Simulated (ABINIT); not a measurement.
# BN (Qingsongite): a self-consistent loop beyond G0W0, cycle by cycle

Aim: iterate the self-energy on BN (Qingsongite) and follow the gap from cycle to cycle.

Main program and level: ABINIT 10.8.3; PBE and many-body steps on it, plane waves.

## 1. Set-up

Symmetry: F-43m, No. 216, cubic system. Conventional cell: a = 3.615 Å, b = 3.615 Å, c = 3.615 Å, α = 90.00°, β = 90.00°, γ = 90.00°. Nearest to B lie 4 N at 1.57 Å. N has 4 B at 1.57 Å nearest. Farther neighbours and most contacts between anions are not listed.

The cell and positions come from the Crystallography Open Database and are kept as given unless a step says otherwise.

## 2. Empty states on the mesh, 6×6×6 mesh, 66 bands

This step: ABINIT 10.8.3; DFT, PBE, plane waves, norm-conserving pseudopotentials.

The sums over transitions need many empty states on a uniform mesh; this step solves for them.

Contents of run.abi:

```
acell 3*1.0 Angstrom
rprim 
  -0.000000000000 1.807500000000 1.807500000000
  1.807500000000 0.000000000000 1.807500000000
  1.807500000000 1.807500000000 -0.000000000000
ntypat 2
znucl 5 7
natom 2
typat 1 2
xred 
  0.000000000000 0.000000000000 0.000000000000
  0.250000000000 0.250000000000 0.250000000000
pp_dirpath "pseudos"
pseudos "B.upf, N.upf"
ecut 36
ngkpt 6 6 6
nshiftk 1
shiftk 0 0 0
kptopt 1
chksymbreak 0
irdden 1
istwfk *1
nband 66
prtvol 0
optdriver 6
gwr_task "HDIAGO"
paral_kgb 0
occopt 1
indata_prefix "in"
outdata_prefix "out"
tmpdata_prefix "tmp"
```

Started as:

```
$ OMP_NUM_THREADS=1 mpirun -n 4 abinit run.abi > log
```

Output:

```text
.Version 10.8.3 of ABINIT. v10.8.2 released Aug 2026.

 Symmetries : space group F-4 3 m (#216); Bravais cF (face-center cubic)
[... echo of the input left out ...]
== DATASET  1 ==================================================================
-   mpi_nproc: 4, omp_nthreads: 1 (-1 if OMP is not activated)

--- !DatasetInfo
iteration_state: {dtset: 1, }
dimensions: {natom: 2, nkpt: 16, mband: 66, nsppol: 1, nspinor: 1, nspden: 1, mpw: 869, }
cutoff_energies: {ecut:  36.0, pawecutdg:  -1.0, }
[...]
Indirect band gap semiconductor
 Fundamental gap:     4.535 (eV)
   VBM:     8.220 (eV) at k: [ 0.0000E+00,  0.0000E+00,  0.0000E+00]
   CBM:    12.755 (eV) at k: [ 5.0000E-01,  5.0000E-01,  0.0000E+00]
 Direct gap:         8.878 (eV) at k: [ 0.0000E+00,  0.0000E+00,  0.0000E+00]

== END DATASET(S) ==============================================================
================================================================================

 -outvars: echo values of variables after computation  --------
           etotal      0.0000000000E+00
            nband          66
             nkpt          16
          spgroup         216
 [... the other variables as echoed above ...]

 Calculation completed.
```

The job ended after 4.2 s (4 MPI ranks of Arm Neoverse V2, shared host; peak memory 0.3 GiB; 16 s of CPU time).

Numbers from this step:

| Property | Result |
| --- | --- |
| gap | 4.535 eV |
| k of the valence top | 0, 0, 0 |
| k of the conduction bottom | 0.5, 0.5, 0 |
| least direct gap | 8.878 eV |
| k points computed | 16 |
| lowest point of the top converged band, above the valence top | 124.3645 eV |

On this mesh the gap is 4.535 eV.

The density comes from a self-consistent run that is not shown.

## 3. Screening, 6×6×6 mesh, 58 bands, screening to 217.7 eV

The RPA dielectric matrix is built and inverted for each q.

This step: RPA screening on PBE, plane waves, norm-conserving pseudopotentials.

run.abi: that of step 2 with these lines changed.

```diff
@@ -20,10 +20,11 @@
 chksymbreak 0
-irdden 1
 istwfk *1
-nband 66
-prtvol 0
-optdriver 6
-gwr_task "HDIAGO"
-paral_kgb 0
 occopt 1
+irdwfk 1
+optdriver 3
+nband 58
+ecuteps 8
+inclvkb 2
+awtr 1
+symchi 1
 indata_prefix "in"
```

Output:

```text
.Version 10.8.3 of ABINIT. v10.8.2 released Aug 2026.

 Symmetries : space group F-4 3 m (#216); Bravais cF (face-center cubic)
[... echo of the input left out ...]
== DATASET  1 ==================================================================
-   mpi_nproc: 4, omp_nthreads: 1 (-1 if OMP is not activated)

--- !DatasetInfo
iteration_state: {dtset: 1, }
dimensions: {natom: 2, nkpt: 16, mband: 58, nsppol: 1, nspinor: 1, nspden: 1, mpw: 869, }
cutoff_energies: {ecut:  36.0, pawecutdg:  -1.0, }
electrons: {nelect:   8.00000000E+00, charge:   0.00000000E+00, occopt:   1.00000000E+00, tsmear:   1.00000000E-02, }

 SCREENING: Calculation of the susceptibility and dielectric matrices

 Based on a program developped by R.W. Godby, V. Olevano, G. Onida, and L. Reining.
 Incorporated in ABINIT by V. Olevano, G.-M. Rignanese, and M. Torrent.
.Using double precision arithmetic ; gwpc =  8

[... cell and pseudopotentials left out ...]
--------------------------------------------------------------------------------

 ==== K-mesh for the wavefunctions ====
 Number of points in the irreducible wedge :    16
[... list of points left out ...]
 Together with 24 symmetry operations and time-reversal symmetry
 yields   216 points in the full Brillouin Zone.

 ==== Q-mesh for the screening function ====
 Number of points in the irreducible wedge :    16
[... list of points left out ...]
 Together with 24 symmetry operations and time-reversal symmetry
 yields   216 points in the full Brillouin Zone.

 setmesh: FFT mesh size selected  =    20x   20x   20
          total number of points  =         8000

 vcoul_init : cutoff-mode = AUXILIARY_FUNCTION
 q-points for optical limit:   1
     1)      0.000010    0.000020    0.000030

- screening: taking advantage of time-reversal symmetry
- Maximum band index for partially occupied states nbvw = 4
- Remaining bands to be divided among processors   nbcw = 54
- Number of bands treated by each node ~13

 Number of electrons calculated from density =    8.0000; Expected =    8.0000
 average of density, n =  0.100376
 r_s =    1.3348
 omega_plasma =   30.5612 [eV]

 calculating chi0 at frequencies [eV] :
  1    0.000000E+00    0.000000E+00
  2    0.000000E+00    3.056116E+01

--------------------------------------------------------------------------------
  q-point number  1        q = ( 0.000000, 0.000000, 0.000000) [r.l.u.]
--------------------------------------------------------------------------------
[... chi0 elements left out ...]
 For q-point:  0.000010 0.000020 0.000030
  dielectric constant =   4.3970
  dielectric constant without local fields =   4.7424

  Average fulfillment of the sum rule on Im[epsilon] for q-point    1 :     85.32  [%]
[... wings left out ...]
  q-point number  2        q = ( 0.166667, 0.000000, 0.000000) [r.l.u.]
--------------------------------------------------------------------------------
[... chi0 elements left out ...]
  Average fulfillment of the sum rule on Im[epsilon] for q-point    2 :     95.92  [%]

 [... 14 further q-points ...]
```

Elapsed: 6.6 s, on 4 MPI ranks; peak memory 0.42 GiB; 26 s of CPU time.

Numbers from this step:

| Item | Value |
| --- | --- |
| ε∞ with local fields, on this mesh, along the program's q direction | 4.397 |
| the same without local fields | 4.742 |
| plasma frequency | 30.56 eV |
| plane waves in the screening matrix | 65 |

Local fields lower ε∞ by 7 %. On a Γ-centred mesh this coarse the value itself is usually too large, while a short band sum pulls it down.

## 4. G0W0

The self-energy is evaluated for the states that the input lists, and the levels follow from it, in one-shot runs by the linearised quasiparticle equation.

This step: G0W0 on PBE, plane waves, norm-conserving pseudopotentials.

run.abi: that of step 3 with these lines changed.

```diff
@@ -23,8 +23,17 @@
 irdwfk 1
-optdriver 3
+optdriver 4
 nband 58
+gwcalctyp 0
+ecutsigx 36
+symsigma 1
+nkptgw 2
+kptgw 
+  0.0000000000 0.0000000000 0.0000000000
+  0.5000000000 0.5000000000 0.0000000000
+bdgw 
+  2 7
+  3 6
 ecuteps 8
-inclvkb 2
-awtr 1
-symchi 1
+irdscr 1
+ppmodel 1
 indata_prefix "in"
```

Output:

```text
.Version 10.8.3 of ABINIT. v10.8.2 released Aug 2026.

 Symmetries : space group F-4 3 m (#216); Bravais cF (face-center cubic)
[... echo of the input left out ...]
== DATASET  1 ==================================================================
-   mpi_nproc: 4, omp_nthreads: 1 (-1 if OMP is not activated)

--- !DatasetInfo
iteration_state: {dtset: 1, }
dimensions: {natom: 2, nkpt: 16, mband: 58, nsppol: 1, nspinor: 1, nspden: 1, mpw: 869, }
cutoff_energies: {ecut:  36.0, pawecutdg:  -1.0, }
electrons: {nelect:   8.00000000E+00, charge:   0.00000000E+00, occopt:   1.00000000E+00, tsmear:   1.00000000E-02, }

 SIGMA: Calculation of the GW corrections

 Based on a program developped by R.W. Godby, V. Olevano, G. Onida, and L. Reining.
 Incorporated in ABINIT by V. Olevano, G.-M. Rignanese, and M. Torrent.
.Using double precision arithmetic ; gwpc =  8

[... cell and pseudopotentials left out ...]
--------------------------------------------------------------------------------

 ==== K-mesh for the wavefunctions ====
 Number of points in the irreducible wedge :    16
[... list of points left out ...]
 Together with 24 symmetry operations and time-reversal symmetry
 yields   216 points in the full Brillouin Zone.

 ==== Q-mesh for screening function ====
 Number of points in the irreducible wedge :    16
[... list of points left out ...]
 Together with 24 symmetry operations and time-reversal symmetry
 yields   216 points in the full Brillouin Zone.

 vcoul_init : cutoff-mode = AUXILIARY_FUNCTION
 q-points for optical limit:   1
     1)      0.000010    0.000020    0.000030
 setmesh: FFT mesh size selected  =    25x   25x   25
          total number of points  =        15625

 Number of electrons calculated from density =    8.0000; Expected =    8.0000
 average of density, n =  0.100376
 r_s =    1.3348
 omega_plasma =   30.5612 [eV]

 === KS Band Gaps ===
  >>>> For spin  1
   Minimum direct gap =   8.8782 [eV], located at k-point      :   0.0000  0.0000  0.0000
   Fundamental gap    =   4.5349 [eV], Top of valence bands at :   0.0000  0.0000  0.0000
                                       Bottom of conduction at :   0.5000  0.5000  0.0000
 SIGMA fundamental parameters:
 PLASMON POLE MODEL  1
 number of plane-waves for SigmaX                  869
 number of plane-waves for SigmaC and W             65
 number of plane-waves for wavefunctions           869
 number of bands                                    58
 number of independent spin polarizations            1
 number of spinorial components                      1
 number of k-points in IBZ                          16
 number of q-points in IBZ                          16
 number of symmetry operations                      24
 number of k-points in BZ                          216
 number of q-points in BZ                          216
 number of frequencies for dSigma/dE                 9
 frequency step for dSigma/dE [eV]                0.25
 number of omega for Sigma on real axis              0
 max omega for Sigma on real axis  [eV]           0.00
 zcut for avoiding poles [eV]                     0.10

 EPSILON^-1 parameters (SCR file):
 dimension of the eps^-1 matrix on file             65
 dimension of the eps^-1 matrix used                65
 number of plane-waves for wavefunctions           869
 number of bands                                    58
 number of q-points in IBZ                          16
 number of frequencies                               2
 number of real frequencies                          1
 number of imag frequencies                          1

 matrix elements of self-energy operator (all in [eV])

 Perturbative Calculation

--- !SelfEnergy_ee
iteration_state: {dtset: 1, }
kpoint     : [   0.000,    0.000,    0.000, ]
spin       : 1
KS_gap     :    8.878
QP_gap     :   10.873
Delta_QP_KS:    1.995
data: !SigmaeeData |
     Band     E0 <VxcDFT>   SigX SigC(E0)      Z dSigC/dE  Sig(E)    E-E0       E
        2   8.220 -18.521 -22.105   2.663   0.828  -0.207 -19.284  -0.763   7.457
        3   8.220 -18.521 -22.105   2.663   0.828  -0.207 -19.284  -0.763   7.457
        4   8.220 -18.521 -22.105   2.663   0.828  -0.207 -19.284  -0.763   7.457
        5  17.099 -13.778  -7.120  -5.195   0.842  -0.187 -12.546   1.232  18.331
        6  17.099 -13.778  -7.120  -5.195   0.842  -0.187 -12.546   1.232  18.331
        7  17.099 -13.778  -7.120  -5.195   0.842  -0.187 -12.546   1.232  18.331

--- !SelfEnergy_ee
iteration_state: {dtset: 1, }
kpoint     : [   0.500,    0.500,    0.000, ]
spin       : 1
KS_gap     :    9.442
QP_gap     :   11.362
Delta_QP_KS:    1.920
data: !SigmaeeData |
     Band     E0 <VxcDFT>   SigX SigC(E0)      Z dSigC/dE  Sig(E)    E-E0       E
        3   3.313 -16.496 -21.664   3.618   0.818  -0.223 -17.763  -1.267   2.046
        4   3.313 -16.496 -21.664   3.618   0.818  -0.223 -17.763  -1.267   2.046
        5  12.755 -12.569  -7.356  -4.447   0.854  -0.171 -11.915   0.654  13.409
        6  17.562 -12.695  -6.758  -5.028   0.851  -0.175 -11.922   0.773  18.335

== END DATASET(S) ==============================================================
================================================================================

 -outvars: echo values of variables after computation  --------
           etotal      0.0000000000E+00
            nband          58
             nkpt          16
          spgroup         216
 [... the other variables as echoed above ...]

 Calculation completed.
```

Wall time 2.3 s (4 MPI ranks); peak memory 0.11 GiB; 8.8 s of CPU time.

This step gave:

- G0W0 gap on the points computed: 5.952 eV
- starting gap on the mesh: 4.535 eV
- k of the valence top: 0, 0, 0
- k of the conduction bottom: 0.5, 0.5, 0
- Z at the valence top: 0.828
- Z at the conduction bottom: 0.854
- least direct G0W0 gap on the computed points: 10.87 eV

The gap on the mesh goes from 4.53 eV to 5.95 eV, a correction of +1.42 eV.

## 5. QSGW, cycle 1

This step: QSGW on PBE, plane waves, norm-conserving pseudopotentials.

run.abi: that of step 4 with these lines changed.

```diff
@@ -25,12 +25,40 @@
 nband 58
-gwcalctyp 0
+gwcalctyp 28
 ecutsigx 36
-symsigma 1
-nkptgw 2
+symsigma 0
+nkptgw 16
 kptgw 
   0.0000000000 0.0000000000 0.0000000000
+  0.1666666667 0.0000000000 0.0000000000
+  0.3333333333 0.0000000000 0.0000000000
+  0.5000000000 0.0000000000 0.0000000000
+  0.1666666667 0.1666666667 0.0000000000
+  0.3333333333 0.1666666667 0.0000000000
+  0.5000000000 0.1666666667 0.0000000000
+  -0.3333333333 0.1666666667 0.0000000000
+  -0.1666666667 0.1666666667 0.0000000000
+  0.3333333333 0.3333333333 0.0000000000
+  0.5000000000 0.3333333333 0.0000000000
+  -0.3333333333 0.3333333333 0.0000000000
   0.5000000000 0.5000000000 0.0000000000
+  0.5000000000 0.3333333333 0.1666666667
+  -0.3333333333 0.3333333333 0.1666666667
+  -0.3333333333 0.5000000000 0.1666666667
 bdgw 
-  2 7
-  3 6
+  1 14
+  1 14
+  1 14
+  1 14
+  1 14
+  1 14
+  1 14
+  1 14
+  1 14
+  1 14
+  1 14
+  1 14
+  1 14
+  1 14
+  1 14
+  1 14
 ecuteps 8
@@ -38,2 +66,3 @@
 ppmodel 1
+rhoqpmix 0.3
 indata_prefix "in"
```

Output:

```text
.Version 10.8.3 of ABINIT. v10.8.2 released Aug 2026.

 Symmetries : space group F-4 3 m (#216); Bravais cF (face-center cubic)
[... echo of the input left out ...]
== DATASET  1 ==================================================================
-   mpi_nproc: 4, omp_nthreads: 1 (-1 if OMP is not activated)

--- !DatasetInfo
iteration_state: {dtset: 1, }
dimensions: {natom: 2, nkpt: 16, mband: 58, nsppol: 1, nspinor: 1, nspden: 1, mpw: 869, }
cutoff_energies: {ecut:  36.0, pawecutdg:  -1.0, }
electrons: {nelect:   8.00000000E+00, charge:   0.00000000E+00, occopt:   1.00000000E+00, tsmear:   1.00000000E-02, }

 SIGMA: Calculation of the GW corrections

 Based on a program developped by R.W. Godby, V. Olevano, G. Onida, and L. Reining.
 Incorporated in ABINIT by V. Olevano, G.-M. Rignanese, and M. Torrent.
.Using double precision arithmetic ; gwpc =  8

[... cell and pseudopotentials left out ...]
--------------------------------------------------------------------------------

 ==== K-mesh for the wavefunctions ====
 Number of points in the irreducible wedge :    16
[... list of points left out ...]
 Together with 24 symmetry operations and time-reversal symmetry
 yields   216 points in the full Brillouin Zone.

 ==== Q-mesh for screening function ====
 Number of points in the irreducible wedge :    16
[... list of points left out ...]
 Together with 24 symmetry operations and time-reversal symmetry
 yields   216 points in the full Brillouin Zone.

 vcoul_init : cutoff-mode = AUXILIARY_FUNCTION
 q-points for optical limit:   1
     1)      0.000010    0.000020    0.000030
 setmesh: FFT mesh size selected  =    25x   25x   25
          total number of points  =        15625

 Number of electrons calculated from density =    8.0000; Expected =    8.0000
[...]
QP_gap     :   16.920
Delta_QP_KS:    2.878
data: !SigmaeeData |
     Band     E_DFT   <VxcDFT>   E(N-1)  <Hhartree>   SigX  SigC[E(N-1)]    Z     dSigC/dE  Sig[E(N)]  DeltaE  E(N)_pert E(N)_diago
[...]
--- !SelfEnergy_ee
iteration_state: {dtset: 1, }
kpoint     : [  -0.333,    0.500,    0.167, ]
spin       : 1
KS_gap     :   13.976
QP_gap     :   16.812
Delta_QP_KS:    2.835
data: !SigmaeeData |
     Band     E_DFT   <VxcDFT>   E(N-1)  <Hhartree>   SigX  SigC[E(N-1)]    Z     dSigC/dE  Sig[E(N)]  DeltaE  E(N)_pert E(N)_diago
[...]
13    50.804   -13.678    50.804    64.482    -4.254   -11.725     1.000     0.000   -15.979    -2.301    48.503    48.421
       14    52.608   -12.421    52.608    65.029    -3.361   -12.185     1.000     0.000   -15.546    -3.125    49.482    49.819

 New Fermi energy :        3.823128E-01 Ha ,    1.040326E+01 eV
 New Exchange energy :    -3.386380E+00 Ha ,   -9.214810E+01 eV

 === QP Band Gaps ===
  >>>> For spin  1
   Minimum direct gap =  11.2681 [eV], located at k-point      :   0.0000  0.0000  0.0000
   Fundamental gap    =   6.2186 [eV], Top of valence bands at :   0.0000  0.0000  0.0000
                                       Bottom of conduction at :   0.5000  0.5000  0.0000

 writing QP data on file : out_QPS

 Convergence of QP corrections
 >>>>> For spin  1 <<<<<
.  kptgw no:  1; Maximum DeltaE = (  -2.583   0.025) for band index:  1
.  kptgw no:  2; Maximum DeltaE = (  -2.577   0.044) for band index:  1
.  kptgw no:  3; Maximum DeltaE = (  -2.533   0.021) for band index:  1
[...]
.  kptgw no: 15; Maximum DeltaE = (  -2.488  -0.808) for band index: 13
.  kptgw no: 16; Maximum DeltaE = (  -3.125  -1.853) for band index: 14

== END DATASET(S) ==============================================================
================================================================================

 -outvars: echo values of variables after computation  --------
           etotal      0.0000000000E+00
            nband          58
             nkpt          16
          spgroup         216
 [... the other variables as echoed above ...]

 Calculation completed.
```

Wall time 71 s (4 MPI ranks); peak memory 0.64 GiB.

Numbers from this step:

| Item | Value |
| --- | --- |
| quasiparticle gap on the mesh | 6.219 eV |
| gap of the density functional on the mesh | 4.535 eV |
| k of the valence top | 0, 0, 0 |
| k of the conduction bottom | 0.5, 0.5, 0 |
| Z at the valence top | 1 |
| Z at the conduction bottom | 1 |
| least direct quasiparticle gap on the computed points | 11.27 eV |

Against G0W0 in ABINIT (6×6×6 mesh, 58 bands, screening to 217.7 eV, Godby-Needs plasmon pole), the gap moves by +0.267 eV.

(Part 1 of 3 ends here.)

[Paths, hosts, dates, memory and timing lines, banners, echoed tables and standing remarks are left out of the program output.]

[Logs are printed without paths, hosts, clocks, repeated set-up lines and the standing remarks that a program may print on its own settings, such as how far it seeks lower states.]

[Runs of the session that timed out or met a known fault of the program may be left out.]

[Hosts, paths, dates, database ids (printed as entryN), source tags and the programs' standing remarks are cut or masked in the printed files.]

[G0W0 gaps are taken among the corrected bands and points alone; a level outside them can change the order at an edge.]

[Where the unnamed code stands beside ABINIT at settings called matched, ABINIT's density can come from a denser mesh and the files from another edition; pairs whose starting gaps differed by over 0.03 eV were left out, so agreement reads better than it is.]
